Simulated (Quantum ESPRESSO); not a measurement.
# Bands by layer and vacuum level of monolayer GaS, strain +3 %, part 5 of 5

Aim: the bands that angle-resolved photoemission would see on monolayer GaS, strain +3 %, and the vacuum level.

Quantum ESPRESSO 7.5; DFT, PBEsol, plane waves, ultrasoft GBRV pseudopotentials, scalar-relativistic.

So far, gap on the k-mesh (eV): step 3 (relaxation) 1.81; step 4 (self-consistent run) 1.80.

## Step 6: Bands by layer (continued)

A(k,E), top over k along the path and E. Zero: valence-band maximum.

Ten even steps from '0' (0.01 eV⁻¹) to '9' (2.97 eV⁻¹), each cell a mean:
```
000000124310000234332000012000
001111100013332120002333331100
000000012210000100000000000000
112223331210001210000000001111
001100002102221133220000022100
000000000010002100123332410000
000000000002220000000000000000
000000000000000000000000000000
000000000000000000000000000000
000000001210001210000000000000
000001110001210001110000000000
001110000000110000001100000000
332000001459996531000011112223
001122354440003424565433211100
221002422200000132112333431212
000363121122222212000111222000
123310002000000021121000002321
321000020000000001100000000123
000001100000000000110000000000
000121000000000000011000000000
222100111101110111100221122222
000111000000000000011000000000
```
Columns: k along the path (Å⁻¹) from 0 to 2.68; rows upwards: E (eV) from -6.65 to 5.40.

A(k,E), middle over k along the path and E. Zero: valence-band maximum.

Values in eV⁻¹, 12 rows by 16 columns, each cell a mean:
```
0.56 0.48 0.40 0.29 0.48 0.48 0.67 0.58 0.61 0.71 0.60 0.62 0.57 0.79 0.59 0.56
0.25 0.30 0.29 0.51 0.58 0.38 0.05 0.19 0.19 0.02 0.02 0.03 0.06 0.04 0.14 0.27
0.55 0.59 0.44 0.26 0.16 0.13 0.14 0.14 0.32 0.44 0.30 0.15 0.11 0.43 0.65 0.56
0.03 0.02 0.01 0.01 0.01 0.05 0.11 0.09 0.02 0.02 0.18 0.36 0.36 0.18 0.02 0.03
0.01 0.01 0.01 0.01 0.01 0.01 0.01 0.01 0.01 0.01 0.01 0.01 0.01 0.01 0.01 0.01
0.01 0.02 0.21 0.34 0.29 0.27 0.25 0.24 0.30 0.29 0.24 0.02 0.01 0.01 0.01 0.01
0.56 0.45 0.18 0.02 0.03 0.10 0.18 0.15 0.08 0.02 0.11 0.37 0.38 0.37 0.46 0.54
0.34 0.20 0.13 0.23 0.22 0.12 0.02 0.06 0.17 0.23 0.27 0.27 0.28 0.21 0.30 0.33
0.03 0.27 0.50 0.23 0.17 0.16 0.18 0.18 0.18 0.17 0.26 0.35 0.36 0.42 0.16 0.03
0.22 0.16 0.02 0.07 0.07 0.01 0.01 0.01 0.03 0.10 0.04 0.02 0.01 0.02 0.17 0.22
0.02 0.04 0.09 0.05 0.03 0.03 0.02 0.03 0.03 0.03 0.09 0.03 0.01 0.01 0.01 0.02
0.13 0.16 0.30 0.39 0.56 0.49 0.53 0.48 0.55 0.45 0.34 0.18 0.08 0.09 0.10 0.12
```
Columns: k along the path (Å⁻¹) from 0 to 2.68; rows upwards: E (eV) from -6.65 to 5.40.

Peaks of A(k,E) at the labelled points: for each region the eleven nearest the zero at most, each over 6 % of that point's highest, and the highest may be left out; weight and spread sum the levels within three half widths or 0.3 eV, so near peaks share levels. Peaks of the spectral function, the first 40 of 81 rows:

| point | weight on | E (eV) | A (1/eV) | weight near the peak | rms spread of levels (eV) |
| --- | --- | --- | --- | --- | --- |
| K | total | -5.91 | 6.341 | 1 | 0 |
| K | total | -4.37 | 6.437 | 1 | 0 |
| K | total | -3.93 | 6.294 | 1 | 0 |
| K | total | -2.35 | 6.421 | 1 | 0 |
| K | total | -1.65 | 6.922 | 2 | 0.077 |
| K | total | -1.49 | 6.991 | 2 | 0.077 |
| K | total | 2.67 | 6.19 | 1 | 0 |
| K | total | 3.75 | 6.399 | 1 | 0 |
| K | total | 4.93 | 6.198 | 1 | 0 |
| K | top | -5.91 | 2.86 | 0.451 | 0 |
| K | top | -4.37 | 2.702 | 0.419 | 0 |
| K | top | -3.93 | 2.89 | 0.46 | 0 |
| K | top | -2.35 | 2.45 | 0.382 | 0 |
| K | top | -1.65 | 2.943 | 0.673 | 0.073 |
| K | top | -1.49 | 1.741 | 0.673 | 0.073 |
| K | top | 2.67 | 1.351 | 0.218 | 0 |
| K | top | 3.75 | 2.272 | 0.356 | 0 |
| K | top | 4.93 | 1.341 | 0.215 | 0 |
| K | middle | -5.91 | 0.622 | 0.097 | 0 |
| K | middle | -4.37 | 1.033 | 0.161 | 0 |
| K | middle | -3.93 | 0.513 | 0.08 | 0 |
| K | middle | -2.35 | 1.52 | 0.237 | 0 |
| K | middle | -1.63 | 1.066 | 0.653 | 0.058 |
| K | middle | -1.49 | 3.508 | 0.653 | 0.058 |
| K | middle | 2.67 | 3.488 | 0.564 | 0 |
| K | middle | 3.75 | 1.854 | 0.289 | 0 |
| K | middle | 4.93 | 3.516 | 0.569 | 0 |
| Γ | total | -6.01 | 6.37 | 1 | 0 |
| Γ | total | -3.19 | 6.357 | 1 | 0 |
| Γ | total | -1.33 | 14.55 | 4 | 0.061 |
| Γ | total | -1.21 | 14.64 | 4 | 0.061 |
| Γ | total | -0.13 | 6.376 | 1 | 0 |
| Γ | total | 1.81 | 6.252 | 1 | 0 |
| Γ | total | 2.89 | 6.296 | 1 | 0 |
| Γ | total | 4.71 | 12.68 | 2 | 0 |
| Γ | top | -6.01 | 1.34 | 0.21 | 0 |
| Γ | top | -3.19 | 2.603 | 0.409 | 0 |
| Γ | top | -1.33 | 6.878 | 1.907 | 0.061 |
| Γ | top | -1.21 | 7.037 | 1.907 | 0.061 |
| Γ | top | -0.13 | 2.42 | 0.379 | 0 |

States with weight above 0.08 nearest the zero at K of the zone, within the window kept, -7.0 to 5.5 eV (levels that the program groups as degenerate share a row):

| E (eV) | weight, total | weight, top | weight, middle |
| --- | --- | --- | --- |
| -6.90 | 1.00 | 0.34 | 0.32 |
| -5.92 | 1.00 | 0.45 | 0.10 |
| -4.37 | 1.00 | 0.42 | 0.16 |
| -3.94 | 1.00 | 0.46 | 0.08 |
| -2.35 | 1.00 | 0.38 | 0.24 |
| -1.65 | 1.00 | 0.44 | 0.11 |
| -1.49 | 1.00 | 0.23 | 0.54 |
| 2.68 | 1.00 | 0.22 | 0.56 |
| 3.75 | 1.00 | 0.36 | 0.29 |
| 4.94 | 1.00 | 0.21 | 0.57 |

States with weight above 0.08 nearest the zero at Γ of the zone, within the window kept, -7.0 to 5.5 eV (levels that the program groups as degenerate share a row):

| E (eV) | weight, total | weight, top | weight, middle |
| --- | --- | --- | --- |
| -6.01 | 1.00 | 0.21 | 0.58 |
| -3.19 | 1.00 | 0.41 | 0.18 |
| -1.33 | 2.00 | 0.94 | 0.11 |
| -1.21 | 2.00 | 0.96 | 0.07 |
| -0.14 | 1.00 | 0.38 | 0.24 |
| 1.80 | 1.00 | 0.44 | 0.12 |
| 2.88 | 1.00 | 0.43 | 0.14 |
| 4.71 | 2.00 | 0.63 | 0.73 |

States with weight above 0.08 nearest the zero at M of the zone, within the window kept, -7.0 to 5.5 eV (levels that the program groups as degenerate share a row):

| E (eV) | weight, total | weight, top | weight, middle |
| --- | --- | --- | --- |
| -6.12 | 1.00 | 0.45 | 0.10 |
| -3.17 | 1.00 | 0.31 | 0.37 |
| -2.55 | 1.00 | 0.45 | 0.10 |
| -2.30 | 1.00 | 0.47 | 0.06 |
| -1.88 | 1.00 | 0.44 | 0.13 |
| -1.29 | 1.00 | 0.28 | 0.43 |
| 2.13 | 1.00 | 0.32 | 0.35 |
| 2.39 | 1.00 | 0.42 | 0.16 |
| 4.53 | 1.00 | 0.36 | 0.28 |
| 4.72 | 1.00 | 0.34 | 0.33 |

## Step 7: Summary of results

| Property | Result |
| --- | --- |
| ionisation potential | 6.06 eV |
| electron affinity (Kohn–Sham) | 4.26 eV |

What this shows: The valence top of monolayer GaS, strain +3 % lies 6.06 eV below the vacuum and the lowest empty level 4.26 eV. The gap on the path is indirect, from a point between K and Γ to Γ. The scalar-relativistic gap is 0.33 eV wider than in the crystal as given, the usual direction, since the bands that disperse along the stacking narrow in few sheets; relaxation of the sheet may add to it. The strain counts from the parent's lattice, not from this functional's own. The affinity uses the Kohn–Sham gap, which is too small, so the true affinity is lower and the true ionisation potential usually higher.

Wall times in the study that this comes from, which may hold more runs than are used here (GaS, cutoff 544.2 eV), on shared hosts:

| program | run | level | atoms | k-mesh | hardware | wall time |
| --- | --- | --- | --- | --- | --- | --- |
| Quantum ESPRESSO's pw.x | SCF | PBEsol | 8 | 12×12×2 | 4 MPI ranks of Intel Xeon at 2.70GHz | 2.1 min |
| Quantum ESPRESSO's projwfc.x | projections | PBEsol | 8 | 12×12×2 | 4 MPI ranks of Intel Xeon at 2.70GHz | 5.4 s |
| Quantum ESPRESSO's pw.x | relaxation of atoms | PBEsol+D3(BJ) | 4 | 6×6×1 | 4 MPI ranks of Intel Xeon at 2.70GHz | 3.4 min |
| Quantum ESPRESSO's pw.x | SCF | PBEsol | 4 | 12×12×1 | 4 MPI ranks of Intel Xeon at 2.70GHz | 80 s |
| Quantum ESPRESSO's pp.x and average.x | post-processing | PBEsol | 4 | 12×12×1 | 1 thread of Intel Xeon at 2.70GHz | 4.8 s |
| Quantum ESPRESSO's pw.x | bands at fixed density | PBEsol | 4 | – | 4 MPI ranks of Intel Xeon at 2.70GHz | 72 s |

Each time is that of one step. Some steps read the files of earlier runs, which need not all be listed here.

[Logs are printed without paths, hosts, clocks, repeated set-up lines and the standing remarks that a program may print on its own settings, such as how far it seeks lower states.]

[Hosts, paths, dates, database ids (printed as entryN), source tags and the programs' standing remarks are cut or masked in the printed files.]

[Maps of the electrostatic potential energy from the unnamed code leave out the sawtooth potential of an applied field or a dipole correction, so their vacuum need not be flat; work functions include it.]
